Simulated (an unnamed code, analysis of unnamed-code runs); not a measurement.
# K4ZnP2 (R-3m), nudged elastic band: V_K hop (3.9 Å) (q = −1), part 2 of 3

How high is the barrier when K changes place in K4ZnP2 (R-3m)? The case: V_K hop (3.9 Å), charge −1, in a cell of 28 host atoms with 1 K taken out.

unnamed code; plane-wave PAW DFT, PBEsol; nudged elastic band between two relaxed defect structures at fixed charge in a uniform background.

So far: Starting point; Relaxation of the start point, charge −1; Relaxation of the end point, charge −1.

## 4. Nudged elastic band, charge −1

5 movable images are laid between the ends on a pair-potential path, which keeps atoms from colliding in the first guess. Each image feels the true force across the path and a spring force along it. The highest image is set to climb to the top of the path.

This step: plane-wave PAW DFT, PBEsol; nudged elastic band between two relaxed defect structures at fixed charge in a uniform background.

Contents of qm1.neb/input.yaml:

```yaml
crystal:
  lattice:
    - [-5.5764425, 9.65868174, -2.0e-08]
    - [-11.152885, 0.0, 0.0]
    - [-2.78822125, 1.60978031, 8.63752999]
  atoms:
    - { symbol: K, position: [0.40809728, 0.40802848, 0.61696891] }
    - { symbol: K, position: [0.10796289, 0.10774347, 0.36587216] }
    - { symbol: K, position: [0.31013843, 0.3100458, 0.13473497] }
    - { symbol: K, position: [0.19583037, 0.19563679, 0.82423138] }
    - { symbol: Zn, position: [0.00228716, 0.00215362, -0.00275989] }
    - { symbol: P, position: [0.44687335, 0.44670776, 0.25972442] }
    - { symbol: P, position: [0.0436254, 0.04358149, 0.74127835] }
    - { symbol: K, position: [0.40716062, 0.87915582, 0.610964] }
    - { symbol: K, position: [0.10683901, 0.59948093, 0.369485] }
    - { symbol: K, position: [0.32878044, 0.78505189, 0.19386762] }
    - { symbol: K, position: [0.18905218, 0.69473798, 0.85977659] }
    - { symbol: Zn, position: [0.00464955, 0.49900587, -0.01007693] }
    - { symbol: P, position: [0.4513051, 0.97411089, 0.24278377] }
    - { symbol: P, position: [0.04313822, 0.54720549, 0.7359249] }
    - { symbol: K, position: [0.87930201, 0.40705673, 0.61102193] }
    - { symbol: K, position: [0.59965702, 0.10665471, 0.36943653] }
    - { symbol: K, position: [0.78524992, 0.32852424, 0.19386788] }
    - { symbol: K, position: [0.69482772, 0.18898892, 0.85963462] }
    - { symbol: Zn, position: [0.49911971, 0.00464606, -0.01015077] }
    - { symbol: P, position: [0.97422898, 0.45110158, 0.24284887] }
    - { symbol: P, position: [0.54725733, 0.04316609, 0.73586204] }
    - { symbol: K, position: [0.8977095, 0.89760864, 0.62317156] }
    - { symbol: K, position: [0.78752727, 0.78734497, 0.19242442] }
    - { symbol: K, position: [0.69263715, 0.69260542, 0.85035247] }
    - { symbol: Zn, position: [0.49731212, 0.49720116, 0.00771555] }
    - { symbol: P, position: [0.95769061, 0.95742729, 0.25162801] }
    - { symbol: P, position: [0.54264185, 0.5425626, 0.75529804] }
total_charge: -1
basis:
  ecutwfc: 420
  xc_grid: 2
hamiltonian:
  xc: pbesol
kpoints:
  mp_grid: { grid: [1, 1, 1], shift: [0.25, 0.25, 0.25] }
scf:
  occupations: { method: fixed }
  max_iter: 100
output:
  forces: true
neb:
  images: 5
  f_tol: 0.05
  climbing: true
  initial_path: idpp
  max_iterations: 45
  order_check: true
  final_atoms:
    - { symbol: K, position: [0.59321408, 0.59309551, 0.37294865] }
    - { symbol: K, position: [0.10327574, 0.10313276, 0.36796277] }
[... 3 atom lines left out ...]
    - { symbol: P, position: [0.45860864, 0.45840592, 0.23507615] }
[... 1 atom line left out ...]
    - { symbol: K, position: [0.40137376, 0.8943741, 0.62091357] }
    - { symbol: K, position: [0.1216306, 0.59421877, 0.37929561] }
    - { symbol: K, position: [0.30592581, 0.81252144, 0.13021749] }
    - { symbol: K, position: [0.21547708, 0.67267089, 0.79712289] }
[... 3 atom lines left out ...]
    - { symbol: K, position: [0.89445371, 0.4013063, 0.62101187] }
    - { symbol: K, position: [0.59439252, 0.12140468, 0.37918066] }
    - { symbol: K, position: [0.81266282, 0.3057513, 0.13028517] }
    - { symbol: K, position: [0.6727501, 0.21542084, 0.79694745] }
[... 6 atom lines left out ...]
    - { symbol: Zn, position: [0.50386477, 0.50370896, -0.01738023] }
[... 1 atom line left out ...]
    - { symbol: P, position: [0.55419874, 0.55413683, 0.73060222] }
```

Launch:

```sh
$ dft run input.yaml --threads 4 --pin off --max-ram 7536MiB --backend cpu --events-out ev --progress --plain --runs-dir out
```

Numbers of over 12 decimals in the logs are rounded to 6 here.

The program printed:

```text
[...]
Warning: neb: disabling space-group detection — the band's intermediate images generally break the endpoint symmetry, so the full k-mesh is solved, and no spatial operation symmetrises the density, except that a semilocal band can use its path's symmetry [...]
[...]
parallel-image band execution: 4 concurrent image workers
NEB image 0
Crystal: 27 atoms, lattice volume = 930.453 Å³
Basis set: ecut = 420 eV, 18241 PW (Γ), exchange–correlation on 150×150×128 points (8 copies of the dense FFT grid, shifted against one another)
Bands: 139, of which v1, the nominal top of the filled ones, is band 112 counted from 1 (111 counted from 0)
Symmetry: 1 space group operations
k-points: 1
[...]
SCF iter   1: F=—  HF=-41790.133091 eV  |F-HF|=—  |Δ(HF+E_count)|=         —  Δρ=1.19e-2  dr2=1.25e0  ethr=1.77e-3  ⟨swp⟩=6.0  Hψ=499  notcnv=0  defer=24
[...]
SCF iter  11: F=-41789.734683 eV  HF=-41789.734683 eV  |F-HF|=4.43e-8  |Δ(HF+E_count)|=   4.20e-7  Δρ=2.20e-6  dr2=7.12e-8  ethr=4.46e-11  ⟨swp⟩=6.0  Hψ=445  notcnv=0
SCF 1 converged in 11 iterations: F = -41789.734683 eV  dr2 = 7.12e-8
[...]
NSCF: frozen V_eff on 1 k-points
NEB image 6
SCF iter   1: F=—  HF=-41790.134857 eV  |F-HF|=—  |Δ(HF+E_count)|=         —  Δρ=1.19e-2  dr2=1.25e0  ethr=1.77e-3  ⟨swp⟩=6.0  Hψ=496  notcnv=0  defer=24
[...]
SCF iter  11: F=-41789.734913 eV  HF=-41789.734913 eV  |F-HF|=4.39e-8  |Δ(HF+E_count)|=   4.17e-7  Δρ=2.19e-6  dr2=7.15e-8  ethr=4.46e-11  ⟨swp⟩=6.0  Hψ=443  notcnv=0
SCF 2 converged in 11 iterations: F = -41789.734913 eV  dr2 = 7.15e-8
[...]
NEB end point (image 0): max|allowed force component| = 1.833e-2 eV/Å (the criterion of neb.relax_end_points is 1.000e-2)
NEB end point (image 6): max|allowed force component| = 3.278e-3 eV/Å (the criterion of neb.relax_end_points is 1.000e-2)
NEB image 1
SCF iter   1: F=—  HF=-41789.984192 eV  |F-HF|=—  |Δ(HF+E_count)|=         —  Δρ=1.18e-2  dr2=1.25e0  ethr=1.77e-3  ⟨swp⟩=6.0  Hψ=441  notcnv=0  defer=23
[...]
SCF iter  11: F=-41789.591635 eV  HF=-41789.591635 eV  |F-HF|=2.85e-8  |Δ(HF+E_count)|=   2.81e-7  Δρ=3.25e-6  dr2=9.76e-8  ethr=4.46e-11  ⟨swp⟩=6.0  Hψ=448  notcnv=0
SCF 3 converged in 11 iterations: F = -41789.591635 eV  dr2 = 9.76e-8
NEB image 2
SCF iter   1: F=—  HF=-41789.730785 eV  |F-HF|=—  |Δ(HF+E_count)|=         —  Δρ=1.18e-2  dr2=1.26e0  ethr=1.77e-3  ⟨swp⟩=6.0  Hψ=442  notcnv=0  defer=23
[...]
SCF iter  12: F=-41789.336700 eV  HF=-41789.336700 eV  |F-HF|=7.42e-8  |Δ(HF+E_count)|=   4.77e-8  Δρ=3.02e-6  dr2=7.12e-8  ethr=4.46e-11  ⟨swp⟩=5.0  Hψ=362  notcnv=0
SCF 4 converged in 12 iterations: F = -41789.336700 eV  dr2 = 7.12e-8
NEB image 3
SCF iter   1: F=—  HF=-41789.601533 eV  |F-HF|=—  |Δ(HF+E_count)|=         —  Δρ=1.18e-2  dr2=1.25e0  ethr=1.77e-3  ⟨swp⟩=6.0  Hψ=442  notcnv=0  defer=23
[...]
SCF iter  12: F=-41789.208435 eV  HF=-41789.208435 eV  |F-HF|=3.45e-8  |Δ(HF+E_count)|=   1.47e-8  Δρ=2.46e-6  dr2=5.91e-8  ethr=4.46e-11  ⟨swp⟩=5.0  Hψ=374  notcnv=0
SCF 5 converged in 12 iterations: F = -41789.208435 eV  dr2 = 5.91e-8
NEB image 4
SCF iter   1: F=—  HF=-41789.721405 eV  |F-HF|=—  |Δ(HF+E_count)|=         —  Δρ=1.18e-2  dr2=1.26e0  ethr=1.77e-3  ⟨swp⟩=6.0  Hψ=442  notcnv=0  defer=23
[...]
SCF iter  12: F=-41789.327053 eV  HF=-41789.327053 eV  |F-HF|=8.03e-8  |Δ(HF+E_count)|=   4.94e-8  Δρ=3.09e-6  dr2=7.35e-8  ethr=4.46e-11  ⟨swp⟩=5.0  Hψ=362  notcnv=0
SCF 6 converged in 12 iterations: F = -41789.327053 eV  dr2 = 7.35e-8
NEB image 5
SCF iter   1: F=—  HF=-41789.986890 eV  |F-HF|=—  |Δ(HF+E_count)|=         —  Δρ=1.18e-2  dr2=1.25e0  ethr=1.77e-3  ⟨swp⟩=6.0  Hψ=499  notcnv=0  defer=24
[...]
SCF iter  11: F=-41789.590147 eV  HF=-41789.590147 eV  |F-HF|=7.76e-9  |Δ(HF+E_count)|=   3.71e-7  Δρ=2.82e-6  dr2=8.62e-8  ethr=4.46e-11  ⟨swp⟩=6.0  Hψ=448  notcnv=0
SCF 7 converged in 11 iterations: F = -41789.590147 eV  dr2 = 8.62e-8
NEB iter   1: max|band force component| = 8.130e-1 eV/Å  barrier→ = 0.5262 eV  barrier← = 0.5265 eV  Δτ_max = 0.0739 Å  (80 SCF iters)
NEB image 1
[...]
iter 1 solved again at ethr=7.71e-6 eV; its pass at ethr=3.10e-3 eV (dr2=1.73e-2 eV) is discarded
[...]
SCF iter   9: F=-41789.627017 eV  HF=-41789.627017 eV  |F-HF|=4.40e-8  |Δ(HF+E_count)|=   6.40e-8  Δρ=2.42e-6  dr2=5.11e-8  ethr=4.46e-11  ⟨swp⟩=5.0  Hψ=432  notcnv=0
SCF 8 converged in 9 iterations: F = -41789.627017 eV  dr2 = 5.11e-8
NEB image 2
[...]
SCF iter   9: F=-41789.415050 eV  HF=-41789.415050 eV  |F-HF|=2.94e-8  |Δ(HF+E_count)|=   4.33e-8  Δρ=2.45e-6  dr2=5.81e-8  ethr=4.46e-11  ⟨swp⟩=5.0  Hψ=440  notcnv=0
SCF 9 converged in 9 iterations: F = -41789.415050 eV  dr2 = 5.81e-8
NEB image 3
[...]
SCF iter   9: F=-41789.306758 eV  HF=-41789.306758 eV  |F-HF|=2.42e-8  |Δ(HF+E_count)|=   2.64e-8  Δρ=2.30e-6  dr2=5.16e-8  ethr=4.46e-11  ⟨swp⟩=5.0  Hψ=427  notcnv=0
SCF 10 converged in 9 iterations: F = -41789.306758 eV  dr2 = 5.16e-8
NEB image 4
[...]
SCF iter   9: F=-41789.414599 eV  HF=-41789.414599 eV  |F-HF|=1.55e-8  |Δ(HF+E_count)|=   2.27e-8  Δρ=2.19e-6  dr2=4.97e-8  ethr=4.46e-11  ⟨swp⟩=6.0  Hψ=439  notcnv=0
SCF 11 converged in 9 iterations: F = -41789.414599 eV  dr2 = 4.97e-8
NEB image 5
[...]
SCF iter   9: F=-41789.627170 eV  HF=-41789.627170 eV  |F-HF|=5.34e-9  |Δ(HF+E_count)|=   3.51e-8  Δρ=1.38e-6  dr2=3.26e-8  ethr=4.46e-11  ⟨swp⟩=5.0  Hψ=429  notcnv=0
SCF 12 converged in 9 iterations: F = -41789.627170 eV  dr2 = 3.26e-8
NEB iter   2: max|band force component| = 2.274e-1 eV/Å  barrier→ = 0.4279 eV  barrier← = 0.4282 eV  CI = image 3  Δτ_max = 0.1213 Å  (45 SCF iters)
NEB image 1
[...]
SCF iter   9: F=-41789.654397 eV  HF=-41789.654397 eV  |F-HF|=2.57e-8  |Δ(HF+E_count)|=   7.94e-8  Δρ=2.29e-6  dr2=6.22e-8  ethr=4.46e-11  ⟨swp⟩=5.0  Hψ=432  notcnv=0
SCF 13 converged in 9 iterations: F = -41789.654397 eV  dr2 = 6.22e-8
NEB image 2
[...]
SCF iter   9: F=-41789.466630 eV  HF=-41789.466630 eV  |F-HF|=1.18e-8  |Δ(HF+E_count)|=   4.43e-8  Δρ=1.89e-6  dr2=8.00e-8  ethr=4.46e-11  ⟨swp⟩=5.0  Hψ=441  notcnv=0
SCF 14 converged in 9 iterations: F = -41789.466630 eV  dr2 = 8.00e-8
NEB image 3
[...]
SCF iter  11: F=-41789.361899 eV  HF=-41789.361899 eV  |F-HF|=1.60e-10  |Δ(HF+E_count)|=   2.88e-9  Δρ=1.84e-7  dr2=8.94e-10  ethr=1.00e-12  ⟨swp⟩=5.0  Hψ=409  notcnv=0
SCF 58 converged in 11 iterations: F = -41789.361899 eV  dr2 = 8.94e-10
NEB point 18 about image 3
SCF iter   1: F=—  HF=-41789.368374 eV  |F-HF|=—  |Δ(HF+E_count)|=         —  Δρ=1.54e-3  dr2=2.19e-2  ethr=1.13e-4  ⟨swp⟩=6.0  Hψ=267  notcnv=0  defer=25
[...]
SCF iter  11: F=-41789.361279 eV  HF=-41789.361279 eV  |F-HF|=6.55e-10  |Δ(HF+E_count)|=  4.15e-10  Δρ=1.87e-7  dr2=8.80e-10  ethr=1.00e-12  ⟨swp⟩=3.0  Hψ=444  notcnv=0
SCF 59 converged in 11 iterations: F = -41789.361279 eV  dr2 = 8.80e-10
NEB point 19 about image 3
SCF iter   1: F=—  HF=-41789.366700 eV  |F-HF|=—  |Δ(HF+E_count)|=         —  Δρ=1.36e-3  dr2=1.69e-2  ethr=7.95e-5  ⟨swp⟩=6.0  Hψ=268  notcnv=0  defer=25
[...]
SCF iter  11: F=-41789.361191 eV  HF=-41789.361191 eV  |F-HF|=5.38e-10  |Δ(HF+E_count)|=   2.84e-9  Δρ=1.89e-7  dr2=7.03e-10  ethr=1.00e-12  ⟨swp⟩=5.0  Hψ=406  notcnv=0
SCF 60 converged in 11 iterations: F = -41789.361191 eV  dr2 = 7.03e-10
NEB point 20 about image 3
SCF iter   1: F=—  HF=-41789.375385 eV  |F-HF|=—  |Δ(HF+E_count)|=         —  Δρ=4.68e-4  dr2=2.94e-3  ethr=2.55e-5  ⟨swp⟩=6.0  Hψ=402  notcnv=0  defer=25
[...]
SCF iter  10: F=-41789.374889 eV  HF=-41789.374889 eV  |F-HF|=3.13e-10  |Δ(HF+E_count)|=  2.18e-11  Δρ=1.29e-7  dr2=2.60e-10  ethr=1.00e-12  ⟨swp⟩=4.0  Hψ=404  notcnv=0
SCF 61 converged in 10 iterations: F = -41789.374889 eV  dr2 = 2.60e-10
NEB point 21 about image 3
SCF iter   1: F=—  HF=-41789.375239 eV  |F-HF|=—  |Δ(HF+E_count)|=         —  Δρ=4.61e-4  dr2=2.84e-3  ethr=2.53e-5  ⟨swp⟩=6.0  Hψ=306  notcnv=0  defer=25
[...]
SCF iter   9: F=-41789.374809 eV  HF=-41789.374809 eV  |F-HF|=9.82e-10  |Δ(HF+E_count)|=   2.30e-9  Δρ=3.98e-7  dr2=1.34e-9  ethr=1.00e-12  ⟨swp⟩=5.0  Hψ=442  notcnv=0
SCF 62 converged in 9 iterations: F = -41789.374809 eV  dr2 = 1.34e-9
NEB point between images 0 and 1
[...]
SCF iter   9: F=-41789.710753 eV  HF=-41789.710753 eV  |F-HF|=7.69e-8  |Δ(HF+E_count)|=   1.48e-7  Δρ=2.90e-6  dr2=6.47e-8  ethr=4.46e-11  ⟨swp⟩=5.0  Hψ=433  notcnv=0
SCF 63 converged in 9 iterations: F = -41789.710753 eV  dr2 = 6.47e-8
NEB point between images 1 and 2
[...]
SCF iter   9: F=-41789.565282 eV  HF=-41789.565282 eV  |F-HF|=2.63e-8  |Δ(HF+E_count)|=   1.38e-7  Δρ=1.92e-6  dr2=4.33e-8  ethr=4.46e-11  ⟨swp⟩=5.0  Hψ=431  notcnv=0
SCF 64 converged in 9 iterations: F = -41789.565282 eV  dr2 = 4.33e-8
NEB point between images 2 and 3
[...]
SCF iter   9: F=-41789.403799 eV  HF=-41789.403799 eV  |F-HF|=2.33e-8  |Δ(HF+E_count)|=   1.25e-7  Δρ=1.87e-6  dr2=4.29e-8  ethr=4.46e-11  ⟨swp⟩=5.0  Hψ=427  notcnv=0
SCF 65 converged in 9 iterations: F = -41789.403799 eV  dr2 = 4.29e-8
NEB point between images 3 and 4
[...]
SCF iter   9: F=-41789.403437 eV  HF=-41789.403437 eV  |F-HF|=2.12e-8  |Δ(HF+E_count)|=   1.24e-7  Δρ=1.88e-6  dr2=4.66e-8  ethr=4.46e-11  ⟨swp⟩=5.0  Hψ=429  notcnv=0
SCF 66 converged in 9 iterations: F = -41789.403437 eV  dr2 = 4.66e-8
NEB point between images 4 and 5
[...]
SCF iter   9: F=-41789.564943 eV  HF=-41789.564943 eV  |F-HF|=2.71e-8  |Δ(HF+E_count)|=   1.33e-7  Δρ=2.02e-6  dr2=4.51e-8  ethr=4.46e-11  ⟨swp⟩=5.0  Hψ=436  notcnv=0
SCF 67 converged in 9 iterations: F = -41789.564943 eV  dr2 = 4.51e-8
NEB point between images 5 and 6
[...]
SCF iter   9: F=-41789.711040 eV  HF=-41789.711040 eV  |F-HF|=7.63e-8  |Δ(HF+E_count)|=   1.42e-7  Δρ=2.92e-6  dr2=6.46e-8  ethr=4.46e-11  ⟨swp⟩=5.0  Hψ=433  notcnv=0
SCF 68 converged in 9 iterations: F = -41789.711040 eV  dr2 = 6.46e-8
NEB iter  10: max|band force component| = 1.904e-2 eV/Å  barrier→ = 0.3596 eV  barrier← = 0.3599 eV  CI = image 3  Δτ_max = 0.0000 Å  (319 SCF iters)
SCF converged after 8 iterations
Free energy (F): -41789.375041 eV
[...]
Internal energy: -41789.375041 eV  (E = F + TS)
E sigma→0 (E₀):  -41789.375041 eV
Fermi energy:    3.372191 eV
[...]
--- Forces (eV/Å), atoms counted from 1 ---
  atom   1  K     -0.00116605    -0.00239825    -0.00022591
  atom   2  K      0.00287228     0.00198936    -0.00164379
  [... 3 atoms left out ...]
  atom   6  P     -0.00094252    -0.00012356    -0.00321757
  [... 1 atom left out ...]
  atom   8  K      0.00237668     0.00254805     0.00145361
  atom   9  K     -0.00397509    -0.00221599     0.00379813
  atom  10  K     -0.00158780    -0.00165151    -0.00013631
  atom  11  K     -0.00057168    -0.00058564    -0.00168977
  [... 3 atoms left out ...]
  atom  15  K     -0.00383484    -0.00179598     0.00376316
  [... 1 atom left out ...]
  atom  17  K      0.00299668     0.00106028    -0.00204555
  atom  18  K     -0.00061347     0.00204013     0.00123298
  [... 8 atoms left out ...]
  atom  27  P      0.00379285    -0.00279571     0.00318502
  max |Σ_I F_I| component: 5.29e-6 eV/Å
--- Band table (eV) ---
[...]
this run last wrote the band of iteration 10 to <dir>; this run last wrote the band within `neb.f_tol` of iteration 8 to <dir>
--- NEB band (7 images, 10 band iterations, 629 SCF iterations) ---
  forward barrier  = 0.359641 eV
  backward barrier = 0.359871 eV
  climbing image's point = a first-order saddle point (lowest curvatures found: -0.42 and 0.09 eV/Å²)
  energies are F+E_penalty+E_count in eV, relative to image 0
  image     s (Å)  Δ vs image 0  max|band force component| (eV/Å)
      0    0.0000      0.000000                                 —
      1    0.7497      0.082795                          1.207e-2
      2    1.4994      0.257833                          1.904e-2
  *   3    2.2491      0.359641                          6.567e-3
      4    2.9993      0.258279                          1.227e-2
      5    3.7495      0.082838                          1.354e-2
      6    4.4998     -0.000230                                 —
  saddle-point geometry (image 3):
  cell:  # Å, volume = 930.4534 Å³
    - [-5.5764425, 9.65868174, -2.0e-8]
    - [-11.152885, 0.0, 0.0]
    - [-2.78822125, 1.60978031, 8.63752999]
  atoms:
    - { symbol: K, position: [0.445176, 0.555753, 0.495401] }
    - { symbol: K, position: [0.104762, 0.098727, 0.367038] }
    - { symbol: K, position: [0.311328, 0.294074, 0.131334] }
    - { symbol: K, position: [0.218378, 0.215818, 0.788856] }
    - { symbol: Zn, position: [-0.004255, 0.005129, -0.004479] }
    - { symbol: P, position: [0.443388, 0.439078, 0.242544] }
    - { symbol: P, position: [0.049005, 0.047867, 0.740975] }
    - { symbol: K, position: [0.407528, 0.891292, 0.622788] }
    - { symbol: K, position: [0.109941, 0.593184, 0.367367] }
    - { symbol: K, position: [0.312629, 0.807591, 0.127538] }
    - { symbol: K, position: [0.193355, 0.688313, 0.863269] }
    - { symbol: Zn, position: [0.009993, 0.497978, -0.012658] }
    - { symbol: P, position: [0.446235, 0.950400, 0.256836] }
    - { symbol: P, position: [0.050266, 0.555067, 0.733369] }
    - { symbol: K, position: [0.893356, 0.405913, 0.610699] }
    - { symbol: K, position: [0.594814, 0.107850, 0.379503] }
    - { symbol: K, position: [0.797428, 0.315399, 0.162086] }
    - { symbol: K, position: [0.685547, 0.203592, 0.828613] }
    - { symbol: Zn, position: [0.503340, -0.009309, 0.002879] }
    - { symbol: P, position: [0.971557, 0.444180, 0.240683] }
    - { symbol: P, position: [0.557090, 0.029125, 0.749525] }
    - { symbol: K, position: [0.902442, 0.896398, 0.623751] }
    - { symbol: K, position: [0.785344, 0.782763, 0.201228] }
    - { symbol: K, position: [0.707014, 0.689715, 0.858984] }
    - { symbol: Zn, position: [0.504719, 0.496540, -0.004696] }
    - { symbol: P, position: [0.953094, 0.951932, 0.250095] }
    - { symbol: P, position: [0.562028, 0.557722, 0.747996] }
```

Wall time 6.1 min (4 threads of Arm Neoverse V2, shared host); peak memory 3.6 GiB.

Images along the path:

```tsv
image	path (Å)	energy (eV)	K1: x, y, z (Å)
0	0.000	0.0000	-8.547, 4.935, 5.329
1	0.750	0.0828	-8.979, 4.936, 5.078
2	1.499	0.2578	-9.537, 4.914, 4.722
3	2.249	0.3596	-10.062, 5.097, 4.279
4	2.999	0.2583	-10.482, 5.461, 3.836
5	3.750	0.0828	-10.741, 5.952, 3.477
6	4.500	-0.0002	-10.963, 6.330, 3.221
```

Read from the output:

```
free energy      : -41789.3750 eV
barrier forward  : 0.3596 eV
barrier backward : 0.3599 eV
end less start   : -2.30e-4 eV
hop length       : 3.497 Å
```

Track of the atom that was set to move:

```tsv
image	x (Å)	y (Å)	z (Å)	nearest neighbour	distance (Å)
0	-8.547	4.935	5.329	P	3.112
1	-8.979	4.936	5.078	P	3.062
2	-9.537	4.914	4.722	P	3.006
3	-10.06	5.097	4.279	P	3.003
4	-10.48	5.461	3.836	P	3.006
5	-10.74	5.952	3.477	P	3.062
6	-10.96	6.33	3.221	P	3.115
```

The band met its tolerance of 0.05 eV/Å after 10 iterations, with image 3 on top (the start counts as 0). K1, which moves farthest between the ends, has 4 P at 3.11 to 3.49 Å nearest at the start and 2 P at 3.00 Å at the top.

(Part 2 of 3 ends here.)

[Logs are printed without paths, hosts, clocks, repeated set-up lines and the standing remarks that a program may print on its own settings, such as how far it seeks lower states.]

[Hosts, paths, dates, database ids (printed as entryN), source tags and the programs' standing remarks are cut or masked in the printed files.]
